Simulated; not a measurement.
# H_i (4-fold void) in MgS (F-43m), charge +1

Wanted: the geometry of H_i (4-fold void) at charge +1 in MgS (F-43m), and the states that it brings. We take a cell of 54 host atoms with 1 H put in.

Program: an electronic-structure code. Level of theory: plane-wave PAW DFT, LDA; relaxation and single points of a defect supercell at fixed charge in a uniform background. Results are calculated unless marked as measured.

**1. The structure**

The cell holds 55 atoms: 27 Mg, 27 S and 1 H. Its edges and angles: a = 11.864 Å, b = 11.864 Å, c = 11.864 Å, α = 60.0°, β = 60.0°, γ = 60.0°. It derives from MgS (space group F-43m). Nearest the centre at fractional (0.250, 0.250, 0.917): H55 at 0.00 Å, Mg25 at 2.42 Å, Mg19 at 2.42 Å, Mg7 at 2.42 Å, Mg29 at 2.42 Å, S20 at 2.80 Å, S8 at 2.80 Å, S2 at 2.80 Å. The cell carries charge +1.

Structure file:

```xyz
55
Lattice="0.0000 8.3894 8.3894 8.3894 0.0000 8.3894 8.3894 8.3894 0.0000" Properties=species:S:1:pos:R:3 pbc="T T T"
Mg    0.0000    0.0000    0.0000
S     1.3982    1.3982    1.3982
Mg    2.7965    2.7965    0.0000
S     4.1947    4.1947    1.3982
Mg    5.5929    5.5929    0.0000
S     6.9912    6.9912    1.3982
Mg    2.7965    0.0000    2.7965
S     4.1947    1.3982    4.1947
Mg    5.5929    2.7965    2.7965
S     6.9912    4.1947    4.1947
Mg    8.3894    5.5929    2.7965
S     9.7876    6.9912    4.1947
Mg    5.5929    0.0000    5.5929
S     6.9912    1.3982    6.9912
Mg    8.3894    2.7965    5.5929
S     9.7876    4.1947    6.9912
Mg   11.1859    5.5929    5.5929
S    12.5841    6.9912    6.9912
Mg    0.0000    2.7965    2.7965
S     1.3982    4.1947    4.1947
Mg    2.7965    5.5929    2.7965
S     4.1947    6.9912    4.1947
Mg    5.5929    8.3894    2.7965
S     6.9912    9.7876    4.1947
Mg    2.7965    2.7965    5.5929
S     4.1947    4.1947    6.9912
Mg    5.5929    5.5929    5.5929
S     6.9912    6.9912    6.9912
Mg    8.3894    8.3894    5.5929
S     9.7876    9.7876    6.9912
Mg    5.5929    2.7965    8.3894
S     6.9912    4.1947    9.7876
Mg    8.3894    5.5929    8.3894
S     9.7876    6.9912    9.7876
Mg   11.1859    8.3894    8.3894
S    12.5841    9.7876    9.7876
Mg    0.0000    5.5929    5.5929
S     1.3982    6.9912    6.9912
Mg    2.7965    8.3894    5.5929
S     4.1947    9.7876    6.9912
Mg    5.5929   11.1859    5.5929
S     6.9912   12.5841    6.9912
Mg    2.7965    5.5929    8.3894
S     4.1947    6.9912    9.7876
Mg    5.5929    8.3894    8.3894
S     6.9912    9.7876    9.7876
Mg    8.3894   11.1859    8.3894
S     9.7876   12.5841    9.7876
Mg    5.5929    5.5929   11.1859
S     6.9912    6.9912   12.5841
Mg    8.3894    8.3894   11.1859
S     9.7876    9.7876   12.5841
Mg   11.1859   11.1859   11.1859
S    12.5841   12.5841   12.5841
H     9.7876    9.7876    4.1947
```

The host's dielectric constants go in as inputs: 4.14 for the electrons alone, 6.69 with the ions, from a response run on this crystal (DFPT, PBEsol) at that run's own cell.

The cell's shortest repeat is 11.9 Å.

**2. Geometry, LDA**

Random displacements of about 0.03 Å break the site symmetry at the start, so that the relaxation can reach a distorted minimum if there is one. Forces are taken at the zone centre alone. The cell holds 1 electron fewer than the neutral one, with a uniform background that keeps it neutral on the whole.

The input, qp1.relax_smeared/input.yaml:

```yaml
crystal:
  lattice:
    - [0.0, 2.79646947, 2.79646947]
    - [2.79646947, 0.0, 2.79646947]
    - [2.79646947, 2.79646947, 0.0]
  atoms:
    - { symbol: Mg, position: [0.0, 0.0, 0.0] }
    - { symbol: S, position: [0.25, 0.25, 0.25] }
  supercell: [3, 3, 3]
  defects: [{ interstitial: { symbol: H, position: [0.25, 0.25, 0.916667] } }]
total_charge: 1
basis:
  ecutwfc: 420
  xc_grid: 2
hamiltonian:
  xc: lda
kpoints:
  mp_grid: { grid: [1, 1, 1] }
scf:
  occupations: { method: fermi_dirac, width: 0.01 }
  max_iter: 60
output:
  forces: true
  charged_corrections: { epsilon: 4.14, static_epsilon: 6.69 }
relax:
  f_tol: 0.01
  max_steps: 80
  random_displacement: { amplitude: 0.03, seed: 7 }
checkpoint:
  write: "../qp1.relax_smeared.run"
  compress: false
  write_wavefunctions: true
  write_every: 100000
```

Run with:

```
$ dft run input.yaml --threads 4 --pin off --max-ram 7536MiB --backend cpu --events-out ev --progress --plain --runs-dir out
```

Numbers of over 12 decimals in the logs are rounded to 6 here.

Log:

```text
[... repeated set-up lines and file paths are left out, and long positions are rounded to six places ...]
Engine: dft, x86_64-unknown-linux-gnu
Pseudopotentials: kind: paw
Pseudopotential: Mg, paw, valence charge 10, recommended cutoff 420 eV (normal), Mg.paw
Pseudopotential: S, paw, valence charge 6, recommended cutoff 420 eV (normal), S.paw
Pseudopotential: H, paw, valence charge 1, recommended cutoff 420 eV (normal), H.paw
Functional definition: SPW92
  exchange = slater_x
  correlation = pw_c
Crystal: 55 atoms, lattice volume = 1180.930 Å³
Basis set: ecut = 420 eV, 23049 PW (Γ), exchange–correlation on 160×160×160 points (8 copies of the dense FFT grid, shifted against one another)
Bands: 271, of which v1, the nominal top of the filled ones, is band 216 counted from 1 (215 counted from 0)
Symmetry: 1 space group operations
k-points: 1
Non-local potential: Mg, projectors of the file, l = 0: 3, l = 1: 2, l = 2: 1
Non-local potential: S, projectors of the file, l = 0: 2, l = 1: 2, l = 2: 2
Non-local potential: H, projectors of the file, l = 0: 2, l = 1: 1
PAW form: soft (Blöchl's): semilocal exchange-correlation on the pseudo side does not see the compensation charge
PAW frozen core: Mg, regenerated for the run's functional, and the local potential with it (the file was generated under x = pbe(κ = 0.804, μ = 0.219515), c = pbe(β = 0.066725))
PAW frozen core: S, regenerated for the run's functional, and the local potential with it (the file was generated under x = pbe(κ = 0.804, μ = 0.219515), c = pbe(β = 0.066725))
PAW one-centre angular grid: Mg, 110 points (default); XC on 64 Gauss nodes
PAW one-centre angular grid: S, 110 points (default); XC on 64 Gauss nodes
PAW one-centre angular grid: H, 110 points (default); XC on 64 Gauss nodes
Initial density: superposition of atomic densities (neutral atoms scaled as one to the charged cell's electrons: chi_scale 0, normalization atom), corrected by the library's trained network
Initial wavefunctions: pseudopotential atomic-orbital guess
Functional: x = slater, c = lda
SCF iter   1: F=—  HF=-74913.875349 eV  |F-HF|=—  |Δ(HF+E_count)|=         —  Δρ=1.45e-2  dr2=6.55e0  ethr=1.77e-3  ⟨swp⟩=6.0  Hψ=1008  notcnv=0  defer=21
preconditioner: auto → Resta (q_TF=auto, 2.307 Å⁻¹)  ε∞=3.7  [insulator: Δε(μ)=1.724 eV  Ē_g=9.700 eV  σ=0.010 eV  W_gap=1.00  n_scr=258 (ndim 8)  ℏωp=15.9 eV  f_vac=0.015  D(μ)=0.00/eV (n_scr^D=0)  ε∞_Penn≈3.7]
SCF iter   2: F=—  HF=-74912.188873 eV  |F-HF|=—  |Δ(HF+E_count)|=    1.69e0  Δρ=5.45e-3  dr2=8.94e-1  ethr=1.52e-3  ⟨swp⟩=3.0  Hψ=402  notcnv=0  defer=47
SCF iter   3: F=—  HF=-74912.384457 eV  |F-HF|=—  |Δ(HF+E_count)|=   1.96e-1  Δρ=1.53e-2  dr2=7.42e0  ethr=2.07e-4  ⟨swp⟩=3.0  Hψ=405  notcnv=0  defer=48  recentre
SCF iter   4: F=—  HF=-74912.226083 eV  |F-HF|=—  |Δ(HF+E_count)|=   1.58e-1  Δρ=5.95e-3  dr2=1.23e0  ethr=2.07e-4  ⟨swp⟩=3.0  Hψ=407  notcnv=0  defer=47
SCF iter   5: F=—  HF=-74912.045554 eV  |F-HF|=—  |Δ(HF+E_count)|=   1.81e-1  Δρ=4.15e-3  dr2=6.38e-1  ethr=2.07e-4  ⟨swp⟩=3.0  Hψ=401  notcnv=0  defer=47
SCF iter   6: F=—  HF=-74911.976313 eV  |F-HF|=—  |Δ(HF+E_count)|=   6.92e-2  Δρ=3.37e-3  dr2=4.07e-1  ethr=1.48e-4  ⟨swp⟩=2.0  Hψ=225  notcnv=0  defer=47
SCF iter   7: F=—  HF=-74911.989350 eV  |F-HF|=—  |Δ(HF+E_count)|=   1.30e-2  Δρ=1.21e-2  dr2=5.01e0  ethr=9.41e-5  ⟨swp⟩=3.0  Hψ=404  notcnv=0  defer=48  recentre
SCF iter   8: F=—  HF=-74911.952007 eV  |F-HF|=—  |Δ(HF+E_count)|=   3.73e-2  Δρ=2.88e-3  dr2=2.83e-1  ethr=9.41e-5  ⟨swp⟩=2.0  Hψ=224  notcnv=0  defer=48
SCF iter   9: F=—  HF=-74911.938188 eV  |F-HF|=—  |Δ(HF+E_count)|=   1.38e-2  Δρ=6.50e-4  dr2=1.53e-2  ethr=6.56e-5  ⟨swp⟩=1.0  Hψ=223  notcnv=0  defer=48
SCF iter  10: F=—  HF=-74911.938230 eV  |F-HF|=—  |Δ(HF+E_count)|=   4.25e-5  Δρ=8.03e-4  dr2=2.15e-2  ethr=3.55e-6  ⟨swp⟩=1.0  Hψ=312  notcnv=0  defer=48
SCF iter  11: F=—  HF=-74911.937837 eV  |F-HF|=—  |Δ(HF+E_count)|=   3.93e-4  Δρ=1.32e-4  dr2=5.90e-4  ethr=3.55e-6  ⟨swp⟩=1.0  Hψ=223  notcnv=0  defer=48
SCF iter  12: F=—  HF=-74911.938620 eV  |F-HF|=—  |Δ(HF+E_count)|=   7.83e-4  Δρ=2.75e-4  dr2=2.59e-3  ethr=1.37e-7  ⟨swp⟩=1.0  Hψ=223  notcnv=0  defer=48
SCF iter  13: F=—  HF=-74911.938602 eV  |F-HF|=—  |Δ(HF+E_count)|=   1.88e-5  Δρ=2.13e-4  dr2=1.58e-3  ethr=1.37e-7  ⟨swp⟩=1.0  Hψ=223  notcnv=0  defer=48
SCF iter  14: F=—  HF=-74911.938579 eV  |F-HF|=—  |Δ(HF+E_count)|=   2.28e-5  Δρ=2.94e-5  dr2=3.07e-5  ethr=1.37e-7  ⟨swp⟩=1.0  Hψ=223  notcnv=0  defer=48
SCF iter  15: F=—  HF=-74911.938579 eV  |F-HF|=—  |Δ(HF+E_count)|=   2.84e-9  Δρ=3.00e-5  dr2=3.13e-5  ethr=7.11e-9  ⟨swp⟩=1.0  Hψ=223  notcnv=0  defer=48
SCF iter  16: F=-74911.938578 eV  HF=-74911.938578 eV  |F-HF|=6.16e-7  |Δ(HF+E_count)|=   4.68e-7  Δρ=4.59e-6  dr2=7.29e-7  ethr=5.79e-10  ⟨swp⟩=2.0  Hψ=599  notcnv=0
SCF 1 converged in 16 iterations: F = -74911.938578 eV  dr2 = 7.29e-7
  greatest PAW one-centre occupation: 1.000 electrons in one spin orbital (limit 2), on the Mg atom at site 22 (counted from 0), in its partial waves of l = 1
relax step   1: F+E_penalty+E_count = -74911.93857763 eV  Δ(F+E_penalty+E_count) = +0.000e0 eV  max|allowed force component| = 4.343e-1 eV/Å  Δτ_max = 0.0000 Å  (16 SCF iters, dr2 threshold 2.50e-6 eV, accepted)
[... the SCF cycles and remarks between the steps are left out from here to the last step ...]
relax step   2: F+E_penalty+E_count = -74912.23400940 eV  Δ(F+E_penalty+E_count) = -2.954e-1 eV  max|allowed force component| = 5.266e-1 eV/Å  Δτ_max = 0.1641 Å  (11 SCF iters, dr2 threshold 1.18e-5 eV, accepted)
relax step   3: F+E_penalty+E_count = -74912.49815677 eV  Δ(F+E_penalty+E_count) = -2.641e-1 eV  max|allowed force component| = 1.023e0 eV/Å  Δτ_max = 0.1980 Å  (6 SCF iters, dr2 threshold 1.73e-5 eV, accepted)
relax step   4: F+E_penalty+E_count = -74912.83197043 eV  Δ(F+E_penalty+E_count) = -3.338e-1 eV  max|allowed force component| = 1.640e0 eV/Å  Δτ_max = 0.1952 Å  (5 SCF iters, dr2 threshold 1.00e-4 eV, accepted)
relax step   5: F+E_penalty+E_count = -74913.12529195 eV  Δ(F+E_penalty+E_count) = -2.933e-1 eV  max|allowed force component| = 2.024e0 eV/Å  Δτ_max = 0.1790 Å  (5 SCF iters, dr2 threshold 1.00e-4 eV, accepted)
relax step   6: F+E_penalty+E_count = -74913.52925694 eV  Δ(F+E_penalty+E_count) = -4.040e-1 eV  max|allowed force component| = 2.343e0 eV/Å  Δτ_max = 0.2000 Å  (5 SCF iters, dr2 threshold 1.00e-4 eV, accepted)
relax step   7: F+E_penalty+E_count = -74914.31718620 eV  Δ(F+E_penalty+E_count) = -7.879e-1 eV  max|allowed force component| = 1.864e0 eV/Å  Δτ_max = 0.1949 Å  (5 SCF iters, dr2 threshold 1.00e-4 eV, accepted)
relax step   8: F+E_penalty+E_count = -74914.38580531 eV  Δ(F+E_penalty+E_count) = -6.862e-2 eV  max|allowed force component| = 4.283e0 eV/Å  Δτ_max = 0.1993 Å  (4 SCF iters, dr2 threshold 1.00e-4 eV, accepted)
relax step   9: F+E_penalty+E_count = -74914.71757462 eV  Δ(F+E_penalty+E_count) = -3.318e-1 eV  max|allowed force component| = 2.699e-1 eV/Å  Δτ_max = 0.1951 Å  (4 SCF iters, dr2 threshold 1.00e-4 eV, accepted)
relax step  10: F+E_penalty+E_count = -74914.75660402 eV  Δ(F+E_penalty+E_count) = -3.903e-2 eV  max|allowed force component| = 3.474e-1 eV/Å  Δτ_max = 0.2000 Å  (5 SCF iters, dr2 threshold 4.55e-6 eV, accepted)
relax step  11: F+E_penalty+E_count = -74914.78604069 eV  Δ(F+E_penalty+E_count) = -2.944e-2 eV  max|allowed force component| = 3.562e-1 eV/Å  Δτ_max = 0.1951 Å  (5 SCF iters, dr2 threshold 7.54e-6 eV, accepted)
relax step  12: F+E_penalty+E_count = -74914.81536708 eV  Δ(F+E_penalty+E_count) = -2.933e-2 eV  max|allowed force component| = 2.552e-1 eV/Å  Δτ_max = 0.2000 Å  (4 SCF iters, dr2 threshold 1.00e-4 eV, accepted)
relax step  13: F+E_penalty+E_count = -74914.83088387 eV  Δ(F+E_penalty+E_count) = -1.552e-2 eV  max|allowed force component| = 2.412e-1 eV/Å  Δτ_max = 0.1942 Å  (4 SCF iters, dr2 threshold 3.34e-5 eV, accepted)
relax step  14: F+E_penalty+E_count = -74914.84134280 eV  Δ(F+E_penalty+E_count) = -1.046e-2 eV  max|allowed force component| = 3.650e-2 eV/Å  Δτ_max = 0.1859 Å  (4 SCF iters, dr2 threshold 2.99e-5 eV, accepted)
relax step  15: F+E_penalty+E_count = -74914.84235883 eV  Δ(F+E_penalty+E_count) = -1.016e-3 eV  max|allowed force component| = 2.173e-2 eV/Å  Δτ_max = 0.0732 Å  (6 SCF iters, accepted)
relax step  16: F+E_penalty+E_count = -74914.84195470 eV  Δ(F+E_penalty+E_count) = +4.041e-4 eV  max|allowed force component| = 8.943e-2 eV/Å  Δτ_max = 0.0685 Å  (6 SCF iters, rejected (line search))
relax step  17: F+E_penalty+E_count = -74914.84289661 eV  Δ(F+E_penalty+E_count) = -5.378e-4 eV  max|allowed force component| = 3.419e-3 eV/Å  Δτ_max = 0.0340 Å  (5 SCF iters, accepted)
SCF iter   1: F=—  HF=-74914.842424 eV  |F-HF|=—  |Δ(HF+E_count)|=         —  Δρ=4.83e-4  dr2=1.37e-3  ethr=4.41e-6  ⟨swp⟩=6.0  Hψ=763  notcnv=0  defer=47
SCF iter   2: F=—  HF=-74914.842234 eV  |F-HF|=—  |Δ(HF+E_count)|=   1.90e-4  Δρ=2.56e-4  dr2=3.96e-4  ethr=3.18e-7  ⟨swp⟩=2.0  Hψ=415  notcnv=0  defer=47
SCF iter   3: F=—  HF=-74914.842181 eV  |F-HF|=—  |Δ(HF+E_count)|=   5.25e-5  Δρ=2.13e-5  dr2=8.40e-6  ethr=9.16e-8  ⟨swp⟩=2.0  Hψ=396  notcnv=0  defer=47
SCF iter   4: F=—  HF=-74914.842951 eV  |F-HF|=—  |Δ(HF+E_count)|=   7.70e-4  Δρ=7.78e-6  dr2=1.04e-6  ethr=1.94e-9  ⟨swp⟩=3.0  Hψ=333  notcnv=0  defer=47
SCF iter   5: F=-74914.842951 eV  HF=-74914.842951 eV  |F-HF|=1.24e-8  |Δ(HF+E_count)|=   6.20e-8  Δρ=1.52e-6  dr2=4.73e-8  ethr=2.31e-11  ⟨swp⟩=3.0  Hψ=1003  notcnv=0
SCF 18 converged in 5 iterations: F = -74914.842951 eV  dr2 = 4.73e-8
relax step  18: F+E_penalty+E_count = -74914.84295135 eV  Δ(F+E_penalty+E_count) = -5.474e-5 eV  max|allowed force component| = 7.005e-3 eV/Å  Δτ_max = 0.0392 Å  (5 SCF iters, accepted)
NSCF: frozen V_eff on 1 k-points
the band table was solved once a step of the walk had ended and its energy, with any forces and stress, was formed, with the checks that follow a solve (1118 applications of the Hamiltonian). They found nothing against the state; [...]
SCF converged after 5 iterations
Free energy (F): -74914.842951 eV
Harris-Foulkes:  -74914.842951 eV  (|F-HF|=1.24e-8)
Internal energy: -74914.842951 eV  (E = F + TS)
E sigma→0 (E₀):  -74914.842951 eV
Fermi energy:    4.929549 eV
--- Per-component energies (eV) ---
  E_band       = -9886.102528
  E_kinetic    = 5020.225556
  E_local      = -50512.676228  (includes V_loc(G=0)·N_el)
  E_nonlocal   = 3386.754385
  E_hartree    = 18278.649640
  E_xc         = -3409.903377
  E_vxc        = -3423.297481  (∫ρ·V_xc dr)
  E_paw        = -22680.498023  (= ΣΔE_a)
  E_vpaw       = -914.408147  (= ΣTr[D̂ρ^β])
  E_aug_tail   = -0.001009  (compensation charges beyond the density's cutoff)
  E_ewald      = -25005.593170
  E_core_change = 8.199276  (= ΣΔE_core)
  E_smearing   = -0.000000  (= −TS)
  E_closure    = -0.000000  (closes the sum)
  E_deformation_potential = 10.892741  (in the stress; not in F)
  Σ components = -74914.842951   (vs F -74914.842951, Δ=0.00e0)
--- Forces (eV/Å), atoms counted from 1 ---
  atom   1  Mg     0.00094780     0.00144118     0.00177292
  atom   2  S     -0.00251113    -0.00233977     0.00277990
  [... 4 atoms left out ...]
  atom   7  Mg    -0.00034006     0.00072929     0.00019179
  atom   8  S      0.00089283     0.00069726     0.00080393
  [... 10 atoms left out ...]
  atom  19  Mg     0.00102590    -0.00045847    -0.00445253
  atom  20  S     -0.00025582     0.00067239     0.00097168
  [... 3 atoms left out ...]
  atom  24  S      0.00700542    -0.00534796    -0.00019333
  atom  25  Mg    -0.00017647    -0.00073029     0.00002923
  [... 3 atoms left out ...]
  atom  29  Mg    -0.00136641     0.00212707     0.00089931
  atom  30  S      0.00078117     0.00141395     0.00115174
  [... 24 atoms left out ...]
  atom  55  H     -0.00443875     0.00535249     0.00479260
  max |Σ_I F_I| component: 3.63e-5 eV/Å
--- Charged-cell corrections in eV (Makov–Payne, q = +1.000 e, ε = 6.690) ---
  F (periodic)     = -74914.842951  (uncorrected; the corrections below are reported, never added to it)
  E_corr1          = +0.294077  (monopole, q²α_M/2εL)
  F Makov-Payne    = -74914.548875  (F + E_corr1; no measured alignment; for a localised charge, not one spread in a band: unchecked)
  no potential alignment in this run, which stands beside a crystal: run the host's input off dft write-host-input, and read the two finished runs by dft place-levels (neither reads a slab, a wire or a sheet, whose cell leaves a vacuum)
--- Band table (eV) ---
  k-point 0: bands = ["-70.3795", "-69.9304", "-69.9276", "-69.9272", [... 263 left out ...] "11.0338", "11.0671", "11.0674", "11.0757"]
--- Relaxed structure (18 steps of the walk, 17 accepted, 0 SCFs on fresh bases) ---
  F+E_penalty+E_count = -74914.84295135 eV   max|allowed force component| = 7.005e-3 eV/Å
  atoms:
    - { symbol: Mg, position: [-0.000786, -0.000189, 0.003428] }
    - { symbol: S, position: [0.082769, 0.086152, 0.084462] }
    [... 4 atoms left out ...]
    - { symbol: Mg, position: [-0.000880, 0.337049, 0.003554] }
    - { symbol: S, position: [0.083765, 0.418940, 0.085359] }
    [... 10 atoms left out ...]
    - { symbol: Mg, position: [0.330056, -0.005606, 0.021089] }
    - { symbol: S, position: [0.417792, 0.086475, 0.086277] }
    [... 3 atoms left out ...]
    - { symbol: S, position: [0.382202, 0.096954, 0.763370] }
    - { symbol: Mg, position: [0.332676, 0.336645, 0.002939] }
    [... 3 atoms left out ...]
    - { symbol: Mg, position: [0.329883, 0.354797, 0.660715] }
    - { symbol: S, position: [0.417744, 0.419924, 0.752755] }
    [... 24 atoms left out ...]
    - { symbol: H, position: [0.240533, 0.143768, 0.810302] }
```

Wall time 63 s (4 threads of Intel Xeon Platinum 8375C at 2.90GHz (Ice Lake), shared host); peak memory 1.4 GiB.

The steps of the relaxation:

| step | energy less that of the first step (eV) | largest force component (eV/Å) |
| --- | --- | --- |
| 1 | 0.0000 | 0.4343 |
| 2 | -0.2954 | 0.5266 |
| 3 | -0.5596 | 1.0232 |
| 4 | -0.8934 | 1.6400 |
| 5 | -1.1867 | 2.0242 |
| 6 | -1.5907 | 2.3429 |
| 7 | -2.3786 | 1.8641 |
| 8 | -2.4472 | 4.2831 |
| 9 | -2.7790 | 0.2699 |
| 10 | -2.8180 | 0.3474 |
| 11 | -2.8475 | 0.3562 |
| 12 | -2.8768 | 0.2552 |
| 13 | -2.8923 | 0.2412 |
| 14 | -2.9028 | 0.0365 |
| 15 | -2.9038 | 0.0217 |
| 16 | -2.9034 | 0.0894 |
| 17 | -2.9043 | 0.0034 |
| 18 | -2.9044 | 0.0070 |

Relaxation step 16 was tried and not accepted.

The atoms that moved most (Å, from the sites as typed, ahead of the random displacement, the mean shift of all atoms taken out):

| atom | dx | dy | dz | length |
| --- | --- | --- | --- | --- |
| H55 | -1.786 | -0.968 | -0.969 | 2.251 |
| Mg41 | -0.203 | 0.252 | 0.251 | 0.409 |
| S24 | 0.224 | -0.173 | -0.174 | 0.332 |
| Mg29 | 0.127 | -0.075 | 0.152 | 0.212 |
| Mg19 | 0.127 | 0.153 | -0.073 | 0.212 |
| Mg23 | -0.105 | -0.075 | -0.073 | 0.148 |
| S42 | 0.070 | 0.022 | 0.022 | 0.076 |
| S20 | 0.048 | 0.038 | 0.037 | 0.072 |

The largest force component ends at 0.0070 eV/Å, within the tolerance of 0.01 eV/Å. The energy fell by 2.90 eV, counted from the randomly displaced start.

Neighbours of H55 at the end:

| atom | distance (Å) |
| --- | --- |
| S24 | 1.372 |
| Mg23 | 2.612 |
| Mg19 | 2.620 |
| Mg29 | 2.621 |
| S6 | 2.732 |
| S2 | 2.742 |
| S12 | 2.743 |
| Mg1 | 3.283 |
| Mg11 | 3.284 |
| Mg7 | 3.293 |

Among the atoms that came to bonding distance: S24–H55 1.37 Å (from 2.80).

(Part 1 of 2 ends here.)

[Logs are printed without paths, hosts, clocks, repeated set-up lines and the standing remarks that a program may print on its own settings, such as how far it seeks lower states.]

[Hosts, paths, dates, database ids (printed as entryN), source tags and the programs' standing remarks are cut or masked in the printed files.]

[A defect's name tells the site on which it was built; relaxed atoms can leave that site.]

[For some hosts the program warned that the k-mesh of the response run may be too coarse for force constants and the static dielectric constant; such warnings are not shown here.]
